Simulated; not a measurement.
Entries from a set of simulations; values are calculated unless marked as measured.

```
! title: V3Ga: parallel and opposed starts
! method: PBEsol; plane-wave spin-polarised DFT, collinear, default PAW files, self-consistent single point (and 1 further level or step)
! program: unnamed code
! settings of one run: cutoff 420 eV, 8×8×8 k-mesh, Fermi-Dirac occupations, smearing width 0.05 eV, start orbitals atoms, PAW set soft 2
! cost: 2 runs, 2.8 min in all on 4 threads of Arm Neoverse V1, shared host (the runs of this entry)
! notes: The program’s warnings: seeded moment not kept. Functional: PBEsol. The cell is a computed entry of a database, at its computed volume; whether it is the phase that this substance takes at low temperature was not checked, so the results belong to this structure alone.
! lowest state found: non-magnetic
! starts that kept a moment: 0 of 2
CELL_PARAMETERS angstrom
4.76430 0.00000 0.00000
0.00000 4.76430 0.00000
0.00000 0.00000 4.76430
ATOMIC_POSITIONS crystal
V 0.50000 0.25000 0.00000
V 0.50000 0.75000 0.00000
V 0.25000 0.00000 0.50000
V 0.75000 0.00000 0.50000
V 0.00000 0.50000 0.25000
V 0.00000 0.50000 0.75000
Ga 0.50000 0.50000 0.50000
Ga 0.00000 0.00000 0.00000
```

[Logs and program files are shortened in this print: banners, set-up blocks, solver, clock and traceback lines can be left out without a mark of their own.]

[Logs are printed without paths, hosts, clocks, repeated set-up lines and the standing remarks that a program may print on its own settings, such as how far it seeks lower states.]

[Hosts, paths, dates, database ids (printed as entryN), source tags and the programs' standing remarks are cut or masked in the printed files.]

[Where a cell is said to come from a database of computed structures, the database is the Materials Project.]
